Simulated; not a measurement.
# Cu_Ga in GaN (F-43m), charge −2, part 2 of 2

One charge state (−2) of a substitutional impurity in GaN (F-43m), run in a cell of 54 host atoms with 1 Ga taken out and 1 Cu put in.

Plane-wave PAW DFT, r2SCAN; relaxation and single points of a defect supercell at fixed charge in a uniform background.

So far: The starting structure; Relaxing the atoms, r2SCAN.

**3. Single point on the relaxed structure**

Level of this step: plane-wave PAW DFT, r2SCAN; single point of a charged defect supercell on the structure relaxed with r2SCAN; PAW set soft_1.

This run also reports how far each state near the gap is spread, and the spin density at the nuclei.

Input file qm2_M2.point/input.yaml:

```yaml
crystal:
  checkpoint: "../qm2_M2.relax.run"
  host: checkpoint
total_charge: -2
basis:
  ecutwfc: 500
  xc_grid: 2
hamiltonian:
  xc: r2scan
  pseudopotentials: { kind: paw, paw: { folder: soft_1 } }
kpoints:
  mp_grid: { grid: [2, 2, 2], shift: [0.5, 0.5, 0.5] }
magnetization:
  spin_polarized: true
  initial_magnetization: 2
  spin_locking: { lock_magnetization: hard }
scf:
  occupations: { method: fermi_dirac, width: 0.01 }
  max_iter: 60
output:
  forces: true
  eigenvalues: true
  charged_corrections:
    epsilon: 6.0
    static_epsilon: 10.56
    defect_position: [0.333333, 0.666667, 0.666667]
  eigenstates: { localisation: true }
  populations: true
  efg: {}
checkpoint:
  read: "../qm2_M2.relax.run"
  write: "../qm2_M2.point.run"
  compress: false
  write_wavefunctions: false
  write_every: 100000
```

On the command line:

```
> dft run input.yaml --threads 4 --pin off --max-ram 15073MiB --backend cpu --events-out ev --progress --plain --runs-dir out
```

Numbers of over 12 decimals in the logs are rounded to 6 here.

What it wrote:

```text
[...]
crystal.checkpoint: the structure is that of <dir>, a `relax` run, at its step 11: its result, under r2scan at a charge of -2 e; 54 atoms read, 1 with a starting moment; crystal.structure_sha256 for this input is
[...]
Crystal: 54 atoms, lattice volume = 614.353 Å³
Basis set: ecut = 500 eV, 15593 PW (Γ), exchange–correlation on 144×144×144 points (8 copies of the dense FFT grid, shifted against one another)
Bands: 302, of which v1, the nominal top of the filled ones, is band 247 counted from 1 (246 counted from 0)
Symmetry: 1 space group operations
[...]
k-points: 4 of 8 (time reversal used)
[...]
Stability of the state it starts from, as read at its close in the collinear treatment: not read, because the mixer in use, unlike msr1, does not test its closes by its own steps (another_mixer); its run was given moments
Starting moments: Σ|m| = 2 μB on 1 of 54 sites; this step starts from the density that it was given
[...]
SCF iter   2: F=-115575.655750 eV  HF=-115575.655750 eV  |F-HF|=4.15e-8  |Δ(HF+E_count)|=   2.88e-8  Δρ=1.83e-6 (↑1.31e-6 ↓1.83e-6)  dr2=2.02e-8  dr2_τ=1.47e-10  dr2_m=7.59e-10  M=2.000 μB ∫|m|=2.112 μB  ethr=5.38e-12  ⟨swp⟩=1.0  Hψ=6836  notcnv=0
SCF 1 converged in 2 iterations: F = -115575.655750 eV  dr2 = 2.02e-8
[...]
this state was not tested for a lower state beside it, because the mixer in use, unlike msr1, does not test its closes by its own steps (another_mixer; see scf.mixing.algorithm and scf.lower_state_search)
SCF converged after 2 iterations
Magnetization: 2.0000 μB (248.0000 up, 246.0000 down)
Absolute magnetization: 2.0761 μB (∫|ρ↑−ρ↓|, with the PAW one-centre terms)
[...]
Per-site moments (μB) at R_I (Å): [(0.00338926, 0.802656), (0.022197, 0.804680), (0.00335313, 0.802726), [... 51 left out ...]
Free energy (F): -115575.655750 eV
[...]
Internal energy: -115575.655731 eV  (E = F + TS)
E sigma→0 (E₀):  -115575.655740 eV
Entropy (-TS):   -0.000019 eV (-0.000 meV/atom)
Fermi energy:    11.966296 (↑ 13.421579, ↓ 10.584762) eV
[...]
--- Forces (eV/Å), atoms counted from 1 ---
  atom   1  Ga    -0.00173910    -0.00045806     0.00097655
  atom   2  N      0.00049554    -0.00099219    -0.00017437
  [... 15 atoms left out ...]
  atom  18  N     -0.00547179    -0.00078526    -0.01270794
  [... 2 atoms left out ...]
  atom  21  Ga     0.00063017    -0.00216854     0.00164340
  [... 1 atom left out ...]
  atom  23  Ga    -0.00012272     0.00240858    -0.00013683
  [... 1 atom left out ...]
  atom  25  Ga    -0.00483787    -0.00020018     0.00153443
  [... 3 atoms left out ...]
  atom  29  Ga     0.00079734     0.00326022     0.00023283
  atom  30  N      0.00389876    -0.00651068    -0.00999859
  [... 3 atoms left out ...]
  atom  34  N      0.01617081     0.00099874    -0.00356861
  atom  35  Cu    -0.01081835     0.00318611     0.01145457
  atom  36  N      0.00063613    -0.00142287     0.00639104
  [... 16 atoms left out ...]
  atom  53  Ga     0.00168328    -0.00096194    -0.00167702
  [... 1 atom left out ...]
  max |Σ_I F_I| component: 4.55e-3 eV/Å
--- PAW observables at the nuclei: V_zz in 10²¹ V/m², potentials from the cell's mean, atoms counted from 1 ---
  [... 34 lines on atoms farther from the defect left out ...]
  atom  18  N  V_zz =    -2.477548   η = 0.2502   by run symmetry: allowed
            electrostatic potential = -518.434841 V   contact ρ = 1412.588863 e/Å³   contact ρ_s (e/Å³): all electrons +0.500545, valence +0.550538
  [... 4 lines on atoms farther from the defect left out ...]
  atom  21  Ga V_zz =    -2.182303   η = 0.2490   by run symmetry: allowed
[...]
atom  23  Ga V_zz =    -2.784119   η = 0.0655   by run symmetry: allowed
[...]
atom  25  Ga V_zz =    -1.682457   η = 0.4241   by run symmetry: allowed
[...]
atom  29  Ga V_zz =    -1.819206   η = 0.1453   by run symmetry: allowed
[...]
atom  30  N  V_zz =    +0.877573   η = 0.6660   by run symmetry: allowed
[...]
atom  34  N  V_zz =    -1.583353   η = 0.6059   by run symmetry: allowed
[...]
atom  35  Cu V_zz =   -17.008207   η = 0.8191   by run symmetry: allowed
[...]
atom  36  N  V_zz =    -2.227610   η = 0.3311   by run symmetry: allowed
[...]
atom  53  Ga V_zz =    -3.187447   η = 0.2532   by run symmetry: allowed
[...]
--- Charged-cell corrections in eV (Makov–Payne, q = -2.000 e, ε = 6.000 of the electrons, 10.560 with the ions) ---
[...]
E_corr1          = +1.630788  (monopole, q²α_M/2εL)
  F Makov-Payne    = n/a  (the rows are of the electrons' constant alone; dft place-levels tells what screens the charge)
[...]
--- Band table (eV; the first three rows and the last of 8) ---
[...]
[... further k-points left out ...]
--- Löwdin populations: 54 sites ---
  site symbol       q [e]    m [muB]
     0     Ga     12.2042     0.0168
     1      N      5.8274     0.0261
  [... 15 atoms left out ...]
    17      N      5.9350     0.0643
  [... 2 atoms left out ...]
    20     Ga     12.2221     0.0120
  [... 1 atom left out ...]
    22     Ga     12.2211     0.0125
  [... 1 atom left out ...]
    24     Ga     12.2197     0.0092
  [... 3 atoms left out ...]
    28     Ga     12.2168     0.0071
    29      N      5.8641     0.2389
  [... 3 atoms left out ...]
    33      N      5.9020     0.1483
    34     Cu     17.8675     0.4942
    35      N      5.9285     0.0781
  [... 16 atoms left out ...]
    52     Ga     12.2177     0.0093
  [... 1 atom left out ...]
  spilling = 0.001964 (of n_electrons = 494.000000)
```

It took 2.1 min on 4 threads of Arm Neoverse V2, shared host; peak memory 5 GiB.

States next to the filling edge at the first k-point, on the run's own zero (eigenstates.tsv). The participation number counts the atoms that a state is spread over, of 54; bands count from 0.

```
spin  band  energy (eV)  occupation  participation  largest share on  share
down   240        9.027        1.00           12.7              Cu35   0.23
down   241        9.191        1.00           10.1              Cu35   0.29
down   242        9.253        1.00           31.2              Cu35   0.07
down   243        9.291        1.00           14.1              Cu35   0.23
down   244       10.252        1.00            3.5              Cu35   0.49
down   245       10.507        1.00            4.2              Cu35   0.43
down   246       10.875        0.00            3.3              Cu35   0.51
down   247       12.335        0.00           52.9               N38   0.02
down   248       14.076        0.00           52.5              Ga37   0.03
down   249       14.117        0.00           49.6              Ga11   0.03
down   250       14.126        0.00           48.4              Ga27   0.03
  up   242        9.127        1.00           28.4              Cu35   0.06
  up   243        9.173        1.00           29.8               N38   0.05
  up   244        9.715        1.00            8.0              Cu35   0.26
  up   245        9.973        1.00            5.0              Cu35   0.39
  up   246       10.190        1.00            5.1              Cu35   0.35
  up   247       12.245        1.00           52.8                N2   0.02
  up   248       14.002        0.00           52.6              Ga37   0.03
  up   249       14.046        0.00           49.7              Ga11   0.03
  up   250       14.053        0.00           48.6              Ga39   0.03
  up   251       14.063        0.00           49.5              Ga27   0.03
  up   252       14.585        0.00           43.1               Ga9   0.05
```

Under r2SCAN at the first k-point of a 2×2×2 shifted mesh, the highest filled state is spin up, spread over 53 of 54 atoms, and the lowest empty one, 1.37 eV below it, is spin down, spread over 3 of 54 atoms.

Löwdin populations of the atoms near the centre, and their excess over far atoms of the same element, which can also hold differences between inequivalent host sites (the log counts sites from 0):

```
atom  distance from the centre (Å)  electrons  excess
Cu35                          0.01     17.867       -
 N30                          1.98      5.864   0.035
 N34                          2.01      5.902   0.073
 N36                          2.01      5.929   0.100
 N18                          2.03      5.935   0.106
Ga25                          3.15     12.220   0.016
Ga53                          3.15     12.218   0.014
Ga21                          3.16     12.222   0.018
```

The largest moments in the atoms' spheres: Cu35 0.52, N30 0.15, N34 0.10, N36 0.06, N18 0.05, N20 0.04 μB.

Contact couplings A = (2/3) μ0 ge μB gN μN ρs / (2S h), for each element's most abundant magnetic isotope:

```
atom  isotope  distance from the centre (Å)  contact spin density (e/Å³)  A (MHz)
 Ga3     69Ga                          4.50                         1.14     91.0
 Ga7     69Ga                          4.49                         1.14     90.9
Ga39     69Ga                          4.49                         1.14     90.9
 Ga1     69Ga                          4.50                         1.14     90.5
Ga45     69Ga                          4.50                         1.13     90.3
Ga43     69Ga                          4.49                         1.13     89.9
Ga37     69Ga                          5.50                         1.02     80.9
 Ga9     69Ga                          5.50                        0.995     79.3
Ga19     69Ga                          5.50                        0.980     78.1
Ga41     69Ga                          5.50                        0.968     77.2
```

From the caveats of place-levels on the r2SCAN run of this state at a 2×2×2 shifted mesh, each cut to its opening words:

- charge −2 (2 μB): it parts from the run at its places by a charge that spreads by about 2.3 Å along one vector (1.3 Å or more is wide), by its potential at epsilon 6, taken for [...]
- charge −2 (2 μB): its alignment with the host at atomic sites is doubtful: the mean over the far sites moves by +0.0622 eV from their farther parts to their nearer, more than [...]
- charge −2 (2 μB): its moments are held at its close (magnetization.spin_locking), by a field of 1.298 eV a Bohr magneton, and its energy and levels are of the state that this [...]
- charge −2 (2 μB): flagged: stability check not made

**4. Summary of results**

| Quantity | Value |
| --- | --- |
| charge | −2 |
| total moment | 2.00 μB, locked in the input |
| energy over the lowest state of this charge, uncorrected | 1.95 eV |
| energy gained in the first finished relaxation of this state as set up | 1.64 eV, from the randomly displaced start |
| largest displacement from the ideal sites | 0.08 Å |
| neighbours of Cu35 | N 1.98, N 2.00, N 2.02, N 2.03, Ga 3.15, Ga 3.15, Ga 3.16, Ga 3.16, Ga 3.16, Ga 3.16, Ga 3.17, Ga 3.17, Ga 3.17, Ga 3.17 Å |
| move of Cu35 off its site | 0.01 Å |
| highest filled state at the first k-point | spin up, spread over 53 of 54 atoms |
| lowest empty state at the first k-point | 1.37 eV below it, spin down, spread over 3 of 54 atoms |
| largest moment in an atom's sphere | 0.52 μB on Cu35 |

**Reading.** At charge −2 the cell relaxes by 1.64 eV from its start (a figure that depends in part on that start) in its first finished relaxation; after the last one (r2SCAN) atoms stand up to 0.08 Å from the ideal sites; at the first k-point the highest filled state is spread over 53 of 54 atoms and the lowest empty one lies 1.37 eV below it. place-levels (r2SCAN) holds charge −2 at 0 μB (lowest) and 2 μB (1.78 eV over the lowest), and puts (−1/−2) at 2.17 eV (with band filling) above the valence top, with a gap of 2.17 eV. Another run of this charge, with another spin or start, lies 1.95 eV lower under r2SCAN at a 2×2×2 shifted mesh, so this is not the ground state. The energy fell by 1.635 eV from the randomly displaced start; against the sites as typed, N18 ends farthest off, by 0.08 Å, once the mean shift is taken out. Keep in mind: r2SCAN makes the gap too small and tends to spread out bound carriers.

[Logs are printed without paths, hosts, clocks, repeated set-up lines and the standing remarks that a program may print on its own settings, such as how far it seeks lower states.]

[Hosts, paths, dates, database ids (printed as entryN), source tags and the programs' standing remarks are cut or masked in the printed files.]

[A defect's name tells the site on which it was built; relaxed atoms can leave that site.]

[For some hosts the program warned that the k-mesh of the response run may be too coarse for force constants and the static dielectric constant; such warnings are not shown here.]
